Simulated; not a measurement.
**Rb2CoF4: parallel and opposed starts**

A self-consistent run ends on one state, which hangs on the start. Several orders of Rb2CoF4 are therefore started and their energies compared.

Main program and level: unnamed code; PBE with U = 3.5 eV on Co d; plane-wave spin-polarised DFT, collinear, PAW, self-consistent single point; PAW set soft_1.

Most raw output is cut from this account.

In doubt: couplings from runs with rigid moments are approximate, which bears on exchange couplings and what follows from them.

## 1. Set-up

It takes space group I4/mmm (No. 139, tetragonal). Conventional cell: a = 4.204 Å, b = 4.204 Å, c = 13.878 Å, α = 90.00°, β = 90.00°, γ = 90.00°. Rb has 9 F at 2.89 to 2.97 Å nearest. Co has 6 F at 2.04 to 2.10 Å nearest. F has 2 Co at 2.10 Å and 4 Rb at 2.91 Å nearest. F has 1 Co at 2.04 Å and 5 Rb at 2.89 to 2.97 Å nearest. Farther neighbours and most contacts between anions are not listed.

## 2. Run 1 (ferro +)

A self-consistent run from these starting moments shows which magnetic state they lead to.

All moments start parallel, the simplest order.

input.yaml reads:

```yaml
crystal:
  lattice:
    - [-2.101867, 2.101867, 6.938967]
    - [2.101867, -2.101867, 6.938967]
    - [2.101867, 2.101867, -6.938967]
  atoms:
    - { symbol: Rb, position: [0.645246, 0.645246, 0.0] }
    - { symbol: Rb, position: [0.354754, 0.354754, 0.0] }
    - { symbol: Co, position: [0.0, 0.0, 0.0], spin: 3.0 }
    - { symbol: F, position: [0.0, 0.5, 0.5] }
    - { symbol: F, position: [0.5, 0.0, 0.5] }
    - { symbol: F, position: [0.85329, 0.85329, 0.0] }
    - { symbol: F, position: [0.14671, 0.14671, 0.0] }
magnetization:
  spin_polarized: true
kpoints:
  mp_grid: { grid: [8, 8, 8] }
hamiltonian:
  xc: pbe
  hubbard:
    sites: [{ species: Co, l: d, u_eff: 3.5 }]
    projectors: ortho-atomic
  pseudopotentials: { kind: paw, paw: { folder: soft_1 } }
scf:
  occupations: { method: fermi_dirac, width: 0.05 }
checkpoint:
  write: ground.run
  compress: false
  write_wavefunctions: false
  write_every: 100000
```

Command:

```console
$ dft run input.yaml --threads 8 --pin off --max-ram 15360MiB --backend cpu --events-out ev --progress --plain --runs-dir out
```

Run time: 2.6 min. Hardware: 8 threads of Arm Neoverse V2, shared host; peak memory 5.5 GiB; 20 min of CPU time.

Site moment by atom:

| atom | site moment (μB) |
| --- | --- |
| Rb1 | 0.00 |
| Rb2 | 0.00 |
| Co3 | 2.61 |
| F4 | 0.05 |
| F5 | 0.05 |
| F6 | 0.03 |
| F7 | 0.03 |

The run ends ferromagnetic, with moments up to 2.61 μB.

## 3. Start 2: antiferro q=(0,0,1/2) +−

Wavevectors q are in fractions of the reciprocal vectors of the first cell as typed.

Now an order with opposed moments, at the same cutoff and smearing.

The shells start from the occupation matrices of the lowest run so far, in the hope that the orders share one orbital state.

The cell is doubled to 14 atoms to hold this order.

input.yaml reads:

```yaml
crystal:
  lattice:
    - [-2.101867, 2.101867, 6.938967]
    - [2.101867, -2.101867, 6.938967]
    - [4.203734, 4.203734, -13.877934]
  atoms:
    - { symbol: Rb, position: [0.645246, 0.645246, 0.0] }
    - { symbol: Rb, position: [0.645246, 0.645246, 0.5] }
    - { symbol: Rb, position: [0.354754, 0.354754, 0.0] }
    - { symbol: Rb, position: [0.354754, 0.354754, 0.5] }
    - { symbol: Co, position: [0.0, 0.0, 0.0], spin: 3.0 }
    - { symbol: Co, position: [0.0, 0.0, 0.5], spin: -3.0 }
    - { symbol: F, position: [0.0, 0.5, 0.25] }
    - { symbol: F, position: [0.0, 0.5, 0.75] }
    - { symbol: F, position: [0.5, 0.0, 0.25] }
    - { symbol: F, position: [0.5, 0.0, 0.75] }
    - { symbol: F, position: [0.85329, 0.85329, 0.0] }
    - { symbol: F, position: [0.85329, 0.85329, 0.5] }
    - { symbol: F, position: [0.14671, 0.14671, 0.0] }
    - { symbol: F, position: [0.14671, 0.14671, 0.5] }
magnetization:
  spin_polarized: true
kpoints:
  mp_grid: { grid: [8, 8, 4] }
hamiltonian:
  xc: pbe
  hubbard:
    occupation_matrices:
      a2_more:
        matrix:
          - [0.9966, 0.0, 0.0, 0.0, 0.0]
          - [0.0, 0.998, 0.0, 0.0, 0.0]
          - [0.0, 0.0, 0.998, 0.0, 0.0]
          - [0.0, 0.0, 0.0, 0.9971, 0.0]
          - [0.0, 0.0, 0.0, 0.0, 0.998]
      a2_less:
        matrix:
          - [0.1505, 0.0617, -0.0617, 0.0, 0.1734]
          - [0.0617, 0.5944, 0.3667, 0.1266, 0.263]
          - [-0.0617, 0.3667, 0.5944, 0.1266, -0.263]
          - [0.0, 0.1266, 0.1266, 0.1149, 0.0]
          - [0.1734, 0.263, -0.263, 0.0, 0.7623]
    sites:
      - { site: 4, l: d, u_eff: 3.5, starting_ns: [{ spin: up, occupation_matrix: a2_more }, { spin: down, occupation_matrix: a2_less }] }
      - { site: 5, l: d, u_eff: 3.5, starting_ns: [{ spin: up, occupation_matrix: a2_less }, { spin: down, occupation_matrix: a2_more }] }
    projectors: ortho-atomic
  pseudopotentials: { kind: paw, paw: { folder: soft_1 } }
scf:
  occupations: { method: fermi_dirac, width: 0.05 }
  lower_state_search: "off"
checkpoint:
  write: ground.run
  compress: false
  write_wavefunctions: false
  write_every: 100000
```

It took 22 s on 8 threads; peak memory 2.9 GiB; 2.9 min of CPU time.

Site moment by atom:

```csv
atom,site moment (μB)
Rb1,0.00
Rb2,0.00
Rb3,0.00
Rb4,0.00
Co5,2.59
Co6,-2.59
F7,0.00
F8,0.00
F9,0.00
F10,0.00
F11,0.03
F12,-0.03
F13,0.03
F14,-0.03
```

The run ends antiferromagnetic, with moments up to 2.59 μB, 4.84 meV an atom below the first run in free energy.

## 4. Start 3: antiferro q=(0,1/2,0) +−

To compare like with like, the orbital state of the lowest run so far is carried over.

This order needs a doubled cell of 14 atoms.

This run holds the same structure in another cell (b 7.549 → 15.098 Å, c 15.098 → 7.549 Å).

input.yaml reads:

```yaml
crystal:
  lattice:
    - [-2.101867, 2.101867, 6.938967]
    - [4.203734, -4.203734, 13.877934]
    - [2.101867, 2.101867, -6.938967]
  atoms:
    - { symbol: Rb, position: [0.645246, 0.322623, 0.0] }
    - { symbol: Rb, position: [0.645246, 0.822623, 0.0] }
    - { symbol: Rb, position: [0.354754, 0.177377, 0.0] }
    - { symbol: Rb, position: [0.354754, 0.677377, 0.0] }
    - { symbol: Co, position: [0.0, 0.0, 0.0], spin: 3.0 }
    - { symbol: Co, position: [0.0, 0.5, 0.0], spin: -3.0 }
    - { symbol: F, position: [0.0, 0.25, 0.5] }
    - { symbol: F, position: [0.0, 0.75, 0.5] }
    - { symbol: F, position: [0.5, 0.0, 0.5] }
    - { symbol: F, position: [0.5, 0.5, 0.5] }
    - { symbol: F, position: [0.85329, 0.426645, 0.0] }
    - { symbol: F, position: [0.85329, 0.926645, 0.0] }
    - { symbol: F, position: [0.14671, 0.073355, 0.0] }
    - { symbol: F, position: [0.14671, 0.573355, 0.0] }
magnetization:
  spin_polarized: true
kpoints:
  mp_grid: { grid: [8, 4, 8] }
hamiltonian:
  xc: pbe
  hubbard:
    occupation_matrices:
      a2_more:
        matrix:
          - [0.9955, 0.0, 0.0, 0.0, 0.0]
          - [0.0, 0.998, 0.0, 0.0, 0.0]
          - [0.0, 0.0, 0.998, 0.0, 0.0]
          - [0.0, 0.0, 0.0, 0.9951, 0.0]
          - [0.0, 0.0, 0.0, 0.0, 0.998]
      a2_less:
        matrix:
          - [0.1558, 0.0603, -0.0603, 0.0, 0.1782]
          - [0.0603, 0.5888, 0.3777, 0.1169, 0.254]
          - [-0.0603, 0.3777, 0.5888, 0.1169, -0.254]
          - [0.0, 0.1169, 0.1169, 0.1198, 0.0]
          - [0.1782, 0.254, -0.254, 0.0, 0.7769]
    sites:
      - { site: 4, l: d, u_eff: 3.5, starting_ns: [{ spin: up, occupation_matrix: a2_more }, { spin: down, occupation_matrix: a2_less }] }
      - { site: 5, l: d, u_eff: 3.5, starting_ns: [{ spin: up, occupation_matrix: a2_less }, { spin: down, occupation_matrix: a2_more }] }
    projectors: ortho-atomic
  pseudopotentials: { kind: paw, paw: { folder: soft_1 } }
scf:
  occupations: { method: fermi_dirac, width: 0.05 }
  lower_state_search: "off"
checkpoint:
  write: ground.run
  compress: false
  write_wavefunctions: false
  write_every: 100000
```

Wall time 38 s (8 threads); peak memory 3.8 GiB; 4.9 min of CPU time.

Site moment by atom:

| atom | site moment (μB) |
| --- | --- |
| Rb1 | 0.00 |
| Rb2 | 0.00 |
| Rb3 | 0.00 |
| Rb4 | 0.00 |
| Co5 | 2.60 |
| Co6 | -2.60 |
| F7 | 0.00 |
| F8 | 0.00 |
| F9 | 0.05 |
| F10 | -0.05 |
| F11 | -0.03 |
| F12 | 0.03 |
| F13 | 0.03 |
| F14 | -0.03 |

The run ends antiferromagnetic, with moments up to 2.60 μB, 2.51 meV an atom below the first run in free energy.

## 5. Run 4 (ferro +)

An open shell under U can end in several orbital states, so this order is run again from the occupation matrices of the lowest run so far.

input.yaml reads:

```yaml
crystal:
  lattice:
    - [-2.101867, 2.101867, 6.938967]
    - [2.101867, -2.101867, 6.938967]
    - [2.101867, 2.101867, -6.938967]
  atoms:
    - { symbol: Rb, position: [0.645246, 0.645246, 0.0] }
    - { symbol: Rb, position: [0.354754, 0.354754, 0.0] }
    - { symbol: Co, position: [0.0, 0.0, 0.0], spin: 3.0 }
    - { symbol: F, position: [0.0, 0.5, 0.5] }
    - { symbol: F, position: [0.5, 0.0, 0.5] }
    - { symbol: F, position: [0.85329, 0.85329, 0.0] }
    - { symbol: F, position: [0.14671, 0.14671, 0.0] }
magnetization:
  spin_polarized: true
kpoints:
  mp_grid: { grid: [8, 8, 8] }
hamiltonian:
  xc: pbe
  hubbard:
    occupation_matrices:
      a2_more:
        matrix:
          - [0.9955, 0.0, 0.0, 0.0, 0.0]
          - [0.0, 0.998, 0.0, 0.0, 0.0]
          - [0.0, 0.0, 0.998, 0.0, 0.0]
          - [0.0, 0.0, 0.0, 0.9951, 0.0]
          - [0.0, 0.0, 0.0, 0.0, 0.998]
      a2_less:
        matrix:
          - [0.1558, 0.0603, -0.0603, 0.0, 0.1782]
          - [0.0603, 0.5888, 0.3777, 0.1169, 0.254]
          - [-0.0603, 0.3777, 0.5888, 0.1169, -0.254]
          - [0.0, 0.1169, 0.1169, 0.1198, 0.0]
          - [0.1782, 0.254, -0.254, 0.0, 0.7769]
    sites:
      - { site: 2, l: d, u_eff: 3.5, starting_ns: [{ spin: up, occupation_matrix: a2_more }, { spin: down, occupation_matrix: a2_less }] }
    projectors: ortho-atomic
  pseudopotentials: { kind: paw, paw: { folder: soft_1 } }
scf:
  occupations: { method: fermi_dirac, width: 0.05 }
  lower_state_search: "off"
checkpoint:
  write: ground.run
  compress: false
  write_wavefunctions: false
  write_every: 100000
```

Run time: 23 s. Hardware: 8 threads; peak memory 1.5 GiB; 2.9 min of CPU time.

The run ends ferromagnetic, with moments up to 2.61 μB.

It ends on the same state as the earlier run of this order.

## 6. Ranking

Lowest of the starts tried; no proof of the ground state. Ranking, by row:

| typed order | final state | order kept | energy over the lowest (meV an atom) | energy (meV a magnetic atom) | largest moment (μB) | net moment (μB a cell) | atoms |
| --- | --- | --- | --- | --- | --- | --- | --- |
| antiferro q=(0,0,1/2) +- | antiferromagnetic | yes | 0 | 0 | 2.591 | 0 | 14 |
| antiferro q=(0,1/2,0) +- | antiferromagnetic | yes | 2.34 | 16.38 | 2.601 | 0 | 14 |
| ferro + | ferromagnetic | yes | 4.845 | 33.91 | 2.611 | 3 | 7 |

## 7. Check by the couplings

Couplings from a run on the lowest state (rigid moments), the nearest shells, then any above a tenth of the largest J:

```csv
pair,distance (Å),mean J (meV),range within the shell (meV)
Co–Co,4.20,-4.59,0
Co–Co,5.94,-0.0424,0.0082
Co–Co,7.55,-1.3e-4,0
Co–Co,8.41,0.0286,0
Co–Co,9.40,1.9e-4,0
Co–Co,9.61,-3.0e-5,0
```

With E = −Σ J e·e over ordered pairs, summed pair by pair out to 11.30 Å, the orders cost (meV a magnetic atom):

```csv
typed order,self-consistent,from the couplings
"antiferro q=(0,0,1/2) +-",0.0,0.0
"antiferro q=(0,1/2,0) +-",16.4,18.0
ferro +,33.9,36.7
```

## 8. Summary of results

```json
{
 "lowest state found": "antiferromagnetic (typed antiferro q=(0,0,1/2) +−)",
 "largest site moment in that state": "2.59 μB",
 "net moment a cell in that state": "0 μB",
 "next state": "antiferromagnetic, 16.4 meV a magnetic atom higher"
}
```

Of the runs that finished, the antiferromagnetic state from the start «antiferro q=(0,0,1/2) +−» lies lowest, with moments up to 2.59 μB, 16 meV a magnetic atom below the next, another antiferromagnetic state. The moments on Co change by no more than 1 % between the orders, so they keep their size. The couplings rank the orders as the self-consistent runs do; the largest miss is 2.83 meV, on an order at 33.9 meV.

What this leaves open: Only 3 distinct end states were reached, which is no proof of the ground state: further patterns and wavevectors are not in the ranking. The cell is a computed entry of a database, at its computed volume; whether it is the phase that this substance takes at low temperature was not checked, so the results belong to this structure alone. The program's own search for lower states was off in the run that this rests on.

[Logs and program files are shortened in this print: banners, set-up blocks, solver, clock and traceback lines can be left out without a mark of their own.]

[Logs are printed without paths, hosts, clocks, repeated set-up lines and the standing remarks that a program may print on its own settings, such as how far it seeks lower states.]

[Hosts, paths, dates, database ids (printed as entryN), source tags and the programs' standing remarks are cut or masked in the printed files.]

[Where a cell is said to come from a database of computed structures, the database is the Materials Project.]
